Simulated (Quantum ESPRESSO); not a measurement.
# Li2O (Fm-3m): phonons by level of theory, part 2 of 5

How much do the vibrations of Li2O (Fm-3m) move from one level of theory to another?

Quantum ESPRESSO 7.5; DFT LDA, scalar-relativistic, plane waves, PseudoDojo norm-conserving pseudopotentials.

So far. Step 2 (A probe with smearing): A gap of 4.8 eV opens on this mesh, so the crystal is taken as an insulator; the start stands at -6.4 GPa. Step 4 (Self-consistent run for the response): The cell stands at -0.032 GPa, close enough for phonons.

## Step 5: Zone-centre response

At q = 0 one unit cell holds all displacements; symmetry groups them into irreducible representations that are solved one by one. The response to a field gives ε∞ and the Born charges, which polar modes need.

ph.in

```
phonons
 &inputph
    prefix='x',
    outdir='./tmp',
    fildyn='g.dyn',
    tr2_ph=1.0d-18,
    epsil=.true.,
 /
0.000000000000 0.000000000000 0.000000000000
```

Started as:

```sh
> OMP_NUM_THREADS=1 mpirun -n 4 ph.x -nk 4 -in ph.in > ph.out
```

Log:

```text
[banners, grids, parts of the stress and lines that vanish by symmetry left out]
[banner, memory and clock lines left out]
Program PHONON v.7.5

     ./tmp/x.save/

     IMPORTANT: XC functional enforced from input :
     Exchange-correlation= PW
                           (   1   4   0   0   0   0   0)
     Any further DFT definition will be discarded
     Please, verify this is what you really want

     G-vector sticks info

     Reading collected, re-writing distributed wavefunctions in ./tmp/

     Number and degeneracy of irreps per q-point
       N         xq(1)         xq(2)         xq(3)   N irreps
       1   0.000000000   0.000000000   0.000000000       3
        3   3   3

     Calculation of q =    0.0000000   0.0000000   0.0000000

     phonons

     bravais-lattice index     =            2
     lattice parameter (alat)  =       8.4869  a.u.
     unit-cell volume          =     152.8247 (a.u.)^3
     number of atoms/cell      =            3
     number of atomic types    =            2
     kinetic-energy cut-off    =      84.0000  Ry
     charge density cut-off    =     336.0000  Ry
     convergence threshold     =      1.0E-18
     beta                      =       0.7000
     number of iterations used =            4
     Exchange-correlation= PW
                           (   1   4   0   0   0   0   0)

     celldm(1)=    8.48694  celldm(2)=    0.00000  celldm(3)=    0.00000
     celldm(4)=    0.00000  celldm(5)=    0.00000  celldm(6)=    0.00000

     crystal axes: (cart. coord. in units of alat)
               a(1) = ( -0.5000  0.0000  0.5000 )
               a(2) = (  0.0000  0.5000  0.5000 )
               a(3) = ( -0.5000  0.5000  0.0000 )

     reciprocal axes: (cart. coord. in units 2 pi/alat)
               b(1) = ( -1.0000 -1.0000  1.0000 )
               b(2) = (  1.0000  1.0000  1.0000 )
               b(3) = ( -1.0000  1.0000 -1.0000 )

     Atoms inside the unit cell:

     Cartesian axes

     site n.  atom      mass           positions (alat units)
        1  Li      6.9400   tau(    1) = (   -0.75000    0.75000    0.75000  )
        2  Li      6.9400   tau(    2) = (   -0.25000    0.25000    0.25000  )
        3  O      15.9990   tau(    3) = (    0.00000    0.00000    0.00000  )

     Computing dynamical matrix for
                    q = (   0.0000000   0.0000000   0.0000000 )

     49 Sym.Ops. (with q -> -q+G )

     G cutoff =  613.0302  (  16049 G-vectors)     FFT grid: ( 36, 36, 36)
     number of k points=    29
                       cart. coord. in units 2pi/alat
        k(    1) = (   0.0000000   0.0000000   0.0000000), wk =   0.0039062
        k(    2) = (  -0.1250000   0.1250000  -0.1250000), wk =   0.0312500
        k(    3) = (  -0.2500000   0.2500000  -0.2500000), wk =   0.0312500
        [... further k-points left out ...]

     PseudoPot. # 1 for Li read from file:
     ./pseudo/Li.upf
     Pseudo is Norm-conserving, Zval =  3.0
     Using radial grid of 1944 points,  4 beta functions with:
                l(1) =   0
                l(2) =   0
                l(3) =   1
                l(4) =   1

     PseudoPot. # 2 for O  read from file:
     ./pseudo/O.upf
     Pseudo is Norm-conserving + core correction, Zval =  6.0
     Using radial grid of  926 points,  5 beta functions with:
                l(1) =   0
                l(2) =   0
                l(3) =   1
                l(4) =   1
                l(5) =   2

     Mode symmetry, O_h (m-3m)  point group:

     Electric field:
     Dielectric constant
     Born effective charges as d Force / d E

     Atomic displacements:
     There are    3 irreducible representations

     Representation     1      3 modes -  To be done

     Representation     2      3 modes -  To be done

     Representation     3      3 modes -  To be done

     Alpha used in Ewald sum =   2.8000

     Electric Fields Calculation

      iter #   1   av.it.:   5.7
      thresh= 1.000E-02 alpha_mix =  0.700 |ddv_scf|^2 =  1.474E-08

      iter #   2   av.it.:  10.3
      thresh= 1.214E-05 alpha_mix =  0.700 |ddv_scf|^2 =  1.417E-10

      iter #   3   av.it.:  10.7
      thresh= 1.190E-06 alpha_mix =  0.700 |ddv_scf|^2 =  9.420E-12

      iter #   4   av.it.:  10.6
      thresh= 3.069E-07 alpha_mix =  0.700 |ddv_scf|^2 =  1.661E-13

      iter #   5   av.it.:  10.3
      thresh= 4.075E-08 alpha_mix =  0.700 |ddv_scf|^2 =  1.003E-16

      iter #   6   av.it.:  10.5
      thresh= 1.002E-09 alpha_mix =  0.700 |ddv_scf|^2 =  2.879E-19

     End of electric fields calculation

          Dielectric constant in cartesian axis

          (       2.896850575       0.000000000       0.000000000 )
          (       0.000000000       2.896850575      -0.000000000 )
          (       0.000000000      -0.000000000       2.896850575 )

          Effective charges (d Force / dE) in cartesian axis without acoustic sum rule applied (asr)

           atom    1  Li    Mean Z*:        0.88901
      Ex  (        0.88901       -0.00000       -0.00000 )
      Ey  (       -0.00000        0.88901        0.00000 )
      Ez  (       -0.00000        0.00000        0.88901 )
           atom    2  Li    Mean Z*:        0.88901
      Ex  (        0.88901       -0.00000        0.00000 )
      Ey  (       -0.00000        0.88901        0.00000 )
      Ez  (        0.00000        0.00000        0.88901 )
           atom    3  O     Mean Z*:       -1.77766
      Ex  (       -1.77766       -0.00000        0.00000 )
      Ey  (       -0.00000       -1.77766       -0.00000 )
      Ez  (        0.00000        0.00000       -1.77766 )

          Effective charges Sum: Mean:        0.00035
              0.00035       -0.00000       -0.00000
             -0.00000        0.00035        0.00000
             -0.00000        0.00000        0.00035

          Effective charges (d Force / dE) in cartesian axis with asr applied:
           atom    1  Li    Mean Z*:        0.88889
      E*x (        0.88889        0.00000       -0.00000 )
      E*y (        0.00000        0.88889        0.00000 )
      E*z (       -0.00000       -0.00000        0.88889 )
           atom    2  Li    Mean Z*:        0.88889
      E*x (        0.88889        0.00000        0.00000 )
      E*y (        0.00000        0.88889        0.00000 )
      E*z (        0.00000        0.00000        0.88889 )
           atom    3  O     Mean Z*:       -1.77778
      E*x (       -1.77778       -0.00000        0.00000 )
      E*y (       -0.00000       -1.77778       -0.00000 )
      E*z (        0.00000       -0.00000       -1.77778 )

     Representation #   1 modes #   1   2   3

     Self-consistent Calculation

      iter #   1   av.it.:   5.5
      thresh= 1.000E-02 alpha_mix =  0.700 |ddv_scf|^2 =  2.093E-07

      iter #   2   av.it.:  10.6
      thresh= 4.575E-05 alpha_mix =  0.700 |ddv_scf|^2 =  4.819E-09

      iter #   3   av.it.:  10.6
      thresh= 6.942E-06 alpha_mix =  0.700 |ddv_scf|^2 =  1.093E-11

      iter #   4   av.it.:  10.8
      thresh= 3.306E-07 alpha_mix =  0.700 |ddv_scf|^2 =  2.918E-14

      iter #   5   av.it.:  10.4
      thresh= 1.708E-08 alpha_mix =  0.700 |ddv_scf|^2 =  3.187E-16

      iter #   6   av.it.:  10.4
      thresh= 1.785E-09 alpha_mix =  0.700 |ddv_scf|^2 =  5.169E-18

      iter #   7   av.it.:  11.1
      thresh= 2.274E-10 alpha_mix =  0.700 |ddv_scf|^2 =  3.134E-21

     End of self-consistent calculation

     Convergence has been achieved

     Representation #   2 modes #   4   5   6

     Self-consistent Calculation

      iter #   1   av.it.:   6.7
      thresh= 1.000E-02 alpha_mix =  0.700 |ddv_scf|^2 =  1.035E-06

[...]
End of self-consistent calculation

     Convergence has been achieved

     Representation #   3 modes #   7   8   9

     Self-consistent Calculation

      iter #   1   av.it.:   5.2
      thresh= 1.000E-02 alpha_mix =  0.700 |ddv_scf|^2 =  1.216E-07

      iter #   2   av.it.:  10.7
      thresh= 3.488E-05 alpha_mix =  0.700 |ddv_scf|^2 =  4.119E-09

      iter #   3   av.it.:  10.9
      thresh= 6.418E-06 alpha_mix =  0.700 |ddv_scf|^2 =  1.406E-11

      iter #   4   av.it.:  11.4
      thresh= 3.749E-07 alpha_mix =  0.700 |ddv_scf|^2 =  3.228E-13

      iter #   5   av.it.:  10.9
      thresh= 5.682E-08 alpha_mix =  0.700 |ddv_scf|^2 =  2.436E-15

      iter #   6   av.it.:  11.1
      thresh= 4.936E-09 alpha_mix =  0.700 |ddv_scf|^2 =  6.962E-18

      iter #   7   av.it.:  11.3
      thresh= 2.638E-10 alpha_mix =  0.700 |ddv_scf|^2 =  3.987E-19

     End of self-consistent calculation

     Convergence has been achieved

     Number of q in the star =    1
     List of q in the star:
          1   0.000000000   0.000000000   0.000000000

          Dielectric constant in cartesian axis

          (       2.896850575       0.000000000       0.000000000 )
          (       0.000000000       2.896850575      -0.000000000 )
          (       0.000000000      -0.000000000       2.896850575 )

          Effective charges (d Force / dE) in cartesian axis without acoustic sum rule applied (asr)

           atom    1  Li    Mean Z*:        0.88901
      Ex  (        0.88901       -0.00000       -0.00000 )
      Ey  (       -0.00000        0.88901        0.00000 )
      Ez  (       -0.00000        0.00000        0.88901 )
           atom    2  Li    Mean Z*:        0.88901
      Ex  (        0.88901       -0.00000        0.00000 )
      Ey  (       -0.00000        0.88901        0.00000 )
      Ez  (        0.00000        0.00000        0.88901 )
           atom    3  O     Mean Z*:       -1.77766
      Ex  (       -1.77766       -0.00000        0.00000 )
      Ey  (       -0.00000       -1.77766       -0.00000 )
      Ez  (        0.00000        0.00000       -1.77766 )

          Effective charges Sum: Mean:        0.00035
              0.00035       -0.00000       -0.00000
             -0.00000        0.00035        0.00000
             -0.00000        0.00000        0.00035

          Effective charges (d Force / dE) in cartesian axis with asr applied:
           atom    1  Li    Mean Z*:        0.88889
      E*x (        0.88889        0.00000       -0.00000 )
      E*y (        0.00000        0.88889        0.00000 )
      E*z (       -0.00000       -0.00000        0.88889 )
           atom    2  Li    Mean Z*:        0.88889
      E*x (        0.88889        0.00000        0.00000 )
      E*y (        0.00000        0.88889        0.00000 )
      E*z (        0.00000        0.00000        0.88889 )
           atom    3  O     Mean Z*:       -1.77778
      E*x (       -1.77778       -0.00000        0.00000 )
      E*y (       -0.00000       -1.77778       -0.00000 )
      E*z (        0.00000       -0.00000       -1.77778 )

     Diagonalizing the dynamical matrix

     q = (    0.000000000   0.000000000   0.000000000 )

 **************************************************************************
     freq (    1) =       0.012366 [THz] =       0.412486 [cm-1]
     freq (    2) =       0.012366 [THz] =       0.412486 [cm-1]
     freq (    3) =       0.012366 [THz] =       0.412486 [cm-1]
     freq (    4) =      14.421218 [THz] =     481.040052 [cm-1]
     freq (    5) =      14.421218 [THz] =     481.040052 [cm-1]
     freq (    6) =      14.421218 [THz] =     481.040052 [cm-1]
     freq (    7) =      16.872694 [THz] =     562.812497 [cm-1]
     freq (    8) =      16.872694 [THz] =     562.812497 [cm-1]
     freq (    9) =      16.872694 [THz] =     562.812497 [cm-1]
 **************************************************************************

     Mode symmetry, O_h (m-3m)  point group:

     freq (   1-   3) =          0.4  [cm-1]   --> T_1u G_15  G_4- I
     freq (   4-   6) =        481.0  [cm-1]   --> T_1u G_15  G_4- I
     freq (   7-   9) =        562.8  [cm-1]   --> T_2g G_25' G_5+ R
```

Wall time 38 s (4 MPI ranks of Arm Neoverse V2, shared host).

This step gave:

```
miss of the charge sum rule                                       : 3.60e-4 e
largest acoustic frequency at the zone centre before the sum rule : 0.41 cm⁻¹
highest optical zone-centre mode (no LO-TO term)                  : 562.8 cm⁻¹
lowest optical zone-centre mode                                   : 481.0 cm⁻¹
mean high-frequency dielectric constant                           : 2.897
largest Born charge in size (third of the trace)                  : 1.778 e
```

Born charge (rows field, columns displacement), before the sum rule (e), principal values of the symmetric part by kind of site:

```
atom  atoms with these values    low  middle   high   mean
 Li1                        2   0.89    0.89   0.89   0.89
  O3                        1  -1.78   -1.78  -1.78  -1.78
```

In full for Li1:

```
0.89 0.00 0.00
0.00 0.89 0.00
0.00 0.00 0.89
```

High-frequency dielectric tensor:

```
2.90 0.00 0.00
0.00 2.90 0.00
0.00 0.00 2.90
```

The acoustic modes at Γ come out as far as 0.4 cm⁻¹ from zero, where they should vanish, a small numerical error; the Born charges miss their sum rule by 3.6e-4 e, which is good.

## Step 6: Modes with the sum rule

A rigid shift of the crystal must cost nothing, but grids and finite bases break this; the acoustic sum rule is imposed before the matrix is diagonalised again. With Born charges the intensities follow, and the static dielectric tensor.

dynmat.in

```
 &input
    fildyn='g.dyn',
    asr='simple',
    fileig='dynmat.eig',
    lperm=.true.,
 /
```

Started as:

```sh
> dynmat.x -in dynmat.in > dynmat.out
```

Log:

```text
[banner, memory and clock lines left out]
Program DYNMAT v.7.5

     Reading Dynamical Matrix from file g.dyn
     ...Force constants read
     ...epsilon and Z* read
     A direction for q was not specified:TO-LO splitting will be absent

     Polarizability (A^3 units)
     multiply by 0.612639 for Clausius-Mossotti correction
         3.418379    0.000000    0.000000
         0.000000    3.418379   -0.000000
         0.000000   -0.000000    3.418379

     IR activities are in (D/A)^2/amu units

# mode   [cm-1]    [THz]      IR
    1     -0.00   -0.0000    0.0000
    2      0.00    0.0000    0.0000
    3      0.00    0.0000    0.0000
    4    481.04   14.4211    9.8109
    5    481.04   14.4211    9.8109
    6    481.04   14.4211    9.8109
    7    562.80   16.8723    0.0000
    8    562.80   16.8723    0.0000
    9    562.80   16.8723    0.0000

Electronic dielectric permittivity tensor (relative, adimensional)
         2.896851    0.000000    0.000000
         0.000000    2.896851   -0.000000
         0.000000   -0.000000    2.896851

 ... with zone-center polar mode contributions
         6.889907    0.000000    0.000000
         0.000000    6.889907    0.000000
         0.000000    0.000000    6.889907

[end of the log left out, with the tail of the file of modes that dynmat.x writes under the same name]
```

The job ended after 0.45 s (1 thread).

Numbers from this step:

```yaml
mean_static_dielectric_constant: 6.890
```

Unit eigenvectors of the mass-weighted matrix after the sum rule; no LO-TO term. The modes at Γ (shares of kinetic energy by element, %):

```
mode  frequency (cm⁻¹)  symmetry  Li %  O %
   1               0.0  acoustic    46   54
   2               0.0  acoustic    46   54
   3               0.0  acoustic    46   54
   4             481.0       T1u    54   46
   5             481.0       T1u    54   46
   6             481.0       T1u    54   46
   7             562.8       T2g   100    0
   8             562.8       T2g   100    0
   9             562.8       T2g   100    0
```

Displacements in mode 6 (481.0 cm⁻¹), the largest set to 1:
```
Li1  0.15 -1.00  0.00
Li2  0.15 -1.00  0.00
O3  -0.13  0.87  0.00
```

Displacements in mode 8 (562.8 cm⁻¹), the largest set to 1:
```
Li1 -0.48 -0.37  1.00
Li2  0.48  0.37 -1.00
O3   0.00  0.00  0.00
```

Degenerate modes summed, no LO-TO term. Lines of the infrared spectrum (strongest = 100):

```
position (cm⁻¹)  lines merged  label  IR intensity, relative
            481             3    T1u                     100
            563             3    T2g                     0.0
```

Static dielectric tensor (ions relaxed, fixed cell):

```
6.89 0.00 0.00
0.00 6.89 0.00
0.00 0.00 6.89
```

The rule moves no optical mode by more than 0.1 cm⁻¹.

## Step 7: The LO-TO splitting (1 0 0)

A longitudinal polar mode sets up a macroscopic field that stiffens it; the term hangs on the direction from which q goes to zero.

dynmat.in

```
 &input
    fildyn='g.dyn',
    asr='simple',
    fileig='dynmat.eig',
    q(1)=1.0,
    q(2)=0.0,
    q(3)=0.0,
 /
```

Started as:

```sh
> dynmat.x -in dynmat.in > dynmat.out
```

Log:

```text
[banner, memory and clock lines left out]
Program DYNMAT v.7.5

     Reading Dynamical Matrix from file g.dyn
     ...Force constants read
     ...epsilon and Z* read

     Polarizability (A^3 units)
     multiply by 0.612639 for Clausius-Mossotti correction
         3.418379    0.000000    0.000000
         0.000000    3.418379   -0.000000
         0.000000   -0.000000    3.418379

     IR activities are in (D/A)^2/amu units

# mode   [cm-1]    [THz]      IR
    1     -0.00   -0.0000    0.0000
    2     -0.00   -0.0000    0.0000
    3     -0.00   -0.0000    0.0000
    4    481.04   14.4211    9.8109
    5    481.04   14.4211    9.8109
    6    562.80   16.8723    0.0000
    7    562.80   16.8723    0.0000
    8    562.80   16.8723    0.0000
    9    741.86   22.2404    9.8109

[end of the log left out, with the tail of the file of modes that dynmat.x writes under the same name]
```

Run time: 0.45 s. Hardware: 1 thread.

Read from the output:

* highest mode moved by the LO-TO term: 741.9 cm⁻¹

Zone-centre frequencies as printed; negative means imaginary. Modes:

```
mode  frequency (cm⁻¹)
   1                 0
   2                 0
   3                 0
   4               481
   5               481
   6             562.8
   7             562.8
   8             562.8
   9             741.9
```

The field moves one mode, from 481 to 742 cm⁻¹; the others stay.

[end of part 2 of 5]

[Host names and launcher messages were left out of these logs when they were recorded.]

[Logs are printed without paths, hosts, clocks, repeated set-up lines and the standing remarks that a program may print on its own settings, such as how far it seeks lower states.]

[Hosts, paths, dates, database ids (printed as entryN), source tags and the programs' standing remarks are cut or masked in the printed files.]
